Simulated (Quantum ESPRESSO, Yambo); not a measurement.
# How the form of the self-energy moves the gap of TlBr (Pm-3m), part 2 of 2

How much does the gap of TlBr (Pm-3m) depend on the approximation to the self-energy?

Quantum ESPRESSO 7.5 and Yambo 5.3.0; PBE and many-body steps on it, plane waves. Known limits of the many-body steps: not at the basis limit; no spin-orbit coupling; coarse k mesh.

So far. Step 2 (Empty states on the mesh, 4×4×4 mesh, 423 bands): On this mesh the gap is 1.864 eV. Step 4 (G0W0, Godby-Needs plasmon pole): The gap on the mesh goes from 1.86 eV to 3.47 eV, a correction of +1.61 eV.

## (5) One-shot COHSEX

This step: one-shot COHSEX on PBE, plane waves, norm-conserving pseudopotentials.

File gw4.in:

```
HF_and_locXC
gw0
dyson
cohsex
em1s
rim_cut
RandQpts= 1000000
RandGvec= 1 RL
EXXRLvcs= 76 Ry
VXCRLvcs= 304 Ry
Chimod= "HARTREE"
% BndsRnXs
 1 | 184 |
%
NGsBlkXs= 15.5 Ry
% LongDrXs
 1 | 1 | 1 |
%
% GbndRnge
 1 | 184 |
%
DysSolver= "n"
ExtendOut
% QPkrange
 3 | 3 | 18 | 21 |
 1 | 1 | 18 | 21 |
%
```

The run is started by

```console
$ OMP_NUM_THREADS=1 mpirun -n 8 yambo -F gw4.in -J gw4 -C gw4 > gw4.log
```

Output:

```text
 Yambo, version 5.3.0

 [02] CORE Variables Setup
 =========================

  [... cell, symmetries and grids as in the set-up ...]

  [02.05] Energies & Occupations
  ==============================

  [X] === General ===
  [X] Electronic Temperature                        :  0.000000  0.000000 [eV K]
  [X] Bosonic    Temperature                        :  0.000000  0.000000 [eV K]
  [X] Finite Temperature mode                       : no
  [X] El. density                                   :  0.60275E+24 [cm-3]
  [X] Fermi Level                                   :  7.529347 [eV]

  [X] === Gaps and Widths ===
  [X] Conduction Band Min                           :  1.864470 [eV]
  [X] Valence Band Max                              :  0.000000 [eV]
  [X] Filled Bands                                  :  19
  [X] Empty Bands                                   :    20   423
  [X] Direct Gap                                    :  1.864470 [eV]
  [X] Direct Gap localized at k                     :  3
  [X] Indirect Gap                                  :  1.864470 [eV]
  [X] Indirect Gap between kpts                     :  3  3
  [X] Last valence band width                       :  1.916832 [eV]
  [X] 1st conduction band width                     :  5.155642 [eV]

 [03] Transferred momenta grid and indexing
 ==========================================

 IBZ Q-points                                      :  10
 BZ  Q-points                                      :   64

 K/Q-points units:
 rlu = crystal or reduced units; cc = cartesian coordinates; iku = interal k-units

 Q [ 1]         [rlu]:  0.000000  0.000000  0.000000
 Q [ 2]         [rlu]:  0.000000  0.000000  0.250000
 Q [ 3]         [rlu]:  0.000000  0.000000 -0.500000
[...]
[xc] Functional : Perdew, Burke & Ernzerhof(X)+Perdew, Burke & Ernzerhof(C)
 [xc] LIBXC used to calculate xc functional
  PP Number of Atomic Species                      :  2
  NLCC RL compoments                               :   38089
  PP Number of Atomic Species                      :  2
  NLCC RL compoments                               :   38089

 [xc] E_xc :  -27.31938 [Ha]
      E_xc :  -54.63876 [Ry]

  Local XC kind (lXC) : Perdew, Burke & Ernzerhof(X)+Perdew, Burke & Ernzerhof(C)
  Non-Local XC kind (nlXC) : Hartree-Fock

  Corrections @ K [1] :  [eV]
 <18|nlXC|18> = -18.77180  0.46180E-17 <18|lXC|18> = -13.88547  0.23602E-16
 <19|nlXC|19> = -18.77189 -0.12616E-16 <19|lXC|19> = -13.88547  0.47204E-16
 <20|nlXC|20> = -4.239407 -0.71376E-18 <20|lXC|20> = -8.545528  0.000000
[...]
Corrections @ K [3] :  [eV]
[...]
<20|nlXC|20> = -6.219972 -0.30024E-17 <20|lXC|20> = -9.447301 -0.94408E-16
 <21|nlXC|21> = -5.552751  0.30155E-18 <21|lXC|21> = -10.01644  0.94408E-16

 [08] Dyson equation: Newton solver
 ==================================

 [Newton] Sc step       :  0.100000 [eV]
 [Newton] Sc steps      :  1

  [08.01] G0W0 (COHSEX)
  =====================

  [  GW  ] Bands range     :   1  21

  QP @ state[ 1 ] K range:  1  1
  QP @ state[ 1 ] b range:  18  21
  QP @ state[ 2 ] K range:  3  3
  QP @ state[ 2 ] b range:  18  21

   Sc Empty Bands                                   : no
   Sc bands terminator                              : no
   Sx RL components                                 :   4801

   QP @ state[ 1 ] K range                          :  1  1
   QP @ state[ 1 ] b range                          :  18  21
   QP @ state[ 2 ] K range                          :  3  3
   QP @ state[ 2 ] b range                          :  18  21
   GF WF`s kind                                     : Perdew, Burke & Ernzerhof(X)+Perdew, Burke & Ernzerhof(C)
   Xs energies kind                                 : Perdew, Burke & Ernzerhof(X)+Perdew, Burke & Ernzerhof(C)
   Xs WF`s kind                                     : Perdew, Burke & Ernzerhof(X)+Perdew, Burke & Ernzerhof(C)

 [11] Game Over & Game summary
```

This step gave:

```yaml
quasiparticle_gap_on_the_points_computed: 4.310 eV
starting_gap_on_the_mesh: 1.864 eV
k_of_the_valence_top: 0, 0, -0.5
k_of_the_conduction_bottom: 0, 0, -0.5
least_direct_quasiparticle_gap_on_the_computed_points: 4.310 eV
z_at_the_valence_top: 1
z_at_the_conduction_bottom: 1
```

Against G0W0 in Yambo (4×4×4 mesh, 184 bands, screening to 210.9 eV, Godby-Needs plasmon pole), the gap moves by +0.838 eV.

## (6) One-shot Hartree-Fock

This step: one-shot Hartree-Fock on PBE, plane waves, norm-conserving pseudopotentials.

File gw5.in:

```
HF_and_locXC
rim_cut
RandQpts= 1000000
RandGvec= 1 RL
EXXRLvcs= 76 Ry
VXCRLvcs= 304 Ry
% QPkrange
 3 | 3 | 18 | 21 |
 1 | 1 | 18 | 21 |
%
```

The run is started by

```console
$ OMP_NUM_THREADS=1 mpirun -n 8 yambo -F gw5.in -J gw5 -C gw5 > gw5.log
```

Output:

```text
 Yambo, version 5.3.0

 [02] CORE Variables Setup
 =========================

  [... cell, symmetries and grids as in the set-up ...]

  [02.05] Energies & Occupations
  ==============================

  [X] === General ===
  [X] Electronic Temperature                        :  0.000000  0.000000 [eV K]
  [X] Bosonic    Temperature                        :  0.000000  0.000000 [eV K]
  [X] Finite Temperature mode                       : no
  [X] El. density                                   :  0.60275E+24 [cm-3]
[...]
[xc] E_xc :  -27.31938 [Ha]
      E_xc :  -54.63876 [Ry]

  Local XC kind (lXC) : Perdew, Burke & Ernzerhof(X)+Perdew, Burke & Ernzerhof(C)
  Non-Local XC kind (nlXC) : Hartree-Fock

  Corrections @ K [1] :  [eV]
 <18|nlXC|18> = -18.77180  0.46179E-17 <18|lXC|18> = -13.88547 -0.23602E-16
 <19|nlXC|19> = -18.77189 -0.12616E-16 <19|lXC|19> = -13.88547  0.000000
 <20|nlXC|20> = -4.239407 -0.71385E-18 <20|lXC|20> = -8.545528  0.000000
[...]
Corrections @ K [3] :  [eV]
[...]
<20|nlXC|20> = -6.219972 -0.30024E-17 <20|lXC|20> = -9.447301 -0.47204E-16
 <21|nlXC|21> = -5.552751  0.30155E-18 <21|lXC|21> = -10.01644 -0.94408E-16

 [08] Game Over & Game summary
```

This step gave:

```
quasiparticle gap on the mesh                         : 8.407 eV
starting gap on the mesh                              : 1.864 eV
k of the valence top                                  : 0, 0, -0.5
k of the conduction bottom                            : 0, 0, -0.5
least direct quasiparticle gap on the computed points : 8.407 eV
```

Against G0W0 in Yambo (4×4×4 mesh, 184 bands, screening to 210.9 eV, Godby-Needs plasmon pole), the gap moves by +4.935 eV.

## (7) Side by side

```
                           run   mesh  bands  screening cutoff (eV)  DFT gap (eV)  gap on the mesh (eV)  direct (eV)
G0W0, Godby-Needs plasmon pole  4×4×4    184                  210.9         1.864                 3.472        3.472
               one-shot COHSEX  4×4×4    184                  210.9         1.864                 4.310        4.310
         one-shot Hartree-Fock  4×4×4      -                      -         1.864                 8.407        8.407
```

## (8) Summary of results

```
G0W0, Godby-Needs plasmon pole : 3.472 eV
one-shot COHSEX                : 4.310 eV
one-shot Hartree-Fock          : 8.407 eV
known limits                   : not at the basis limit; no spin-orbit coupling; coarse k mesh
```

What this shows: One-shot COHSEX: +0.838 eV against G0W0, Godby-Needs plasmon pole. One-shot Hartree-Fock: +4.935 eV against G0W0, Godby-Needs plasmon pole. Bare exchange alone opens the gap to 8.41 eV; against G0W0, correlation takes back 4.93 eV. Static COHSEX lies above G0W0: it lacks the factor Z and overstates the Coulomb hole of the filled states. Bands and cutoff are finite, so the gap is not at the basis limit. The miss can reach some tenths of an eV and take either sign; the mesh is an error of its own. The 4×4×4 mesh is coarse for this cell, which bears on the long-range parts of exchange and screening. Where an edge is built on 6p states of lead, bismuth or thallium, scalar-relativistic gaps usually stand too wide, by a few tenths to over one eV. The many-body steps are scalar-relativistic: spin-orbit coupling is not in them.

[Paths, hosts, dates, memory and timing lines, banners, echoed tables and standing remarks are left out of the program output.]

[Logs are printed without paths, hosts, clocks, repeated set-up lines and the standing remarks that a program may print on its own settings, such as how far it seeks lower states.]

[Runs of the session that timed out or met a known fault of the program may be left out.]

[Hosts, paths, dates, database ids (printed as entryN), source tags and the programs' standing remarks are cut or masked in the printed files.]
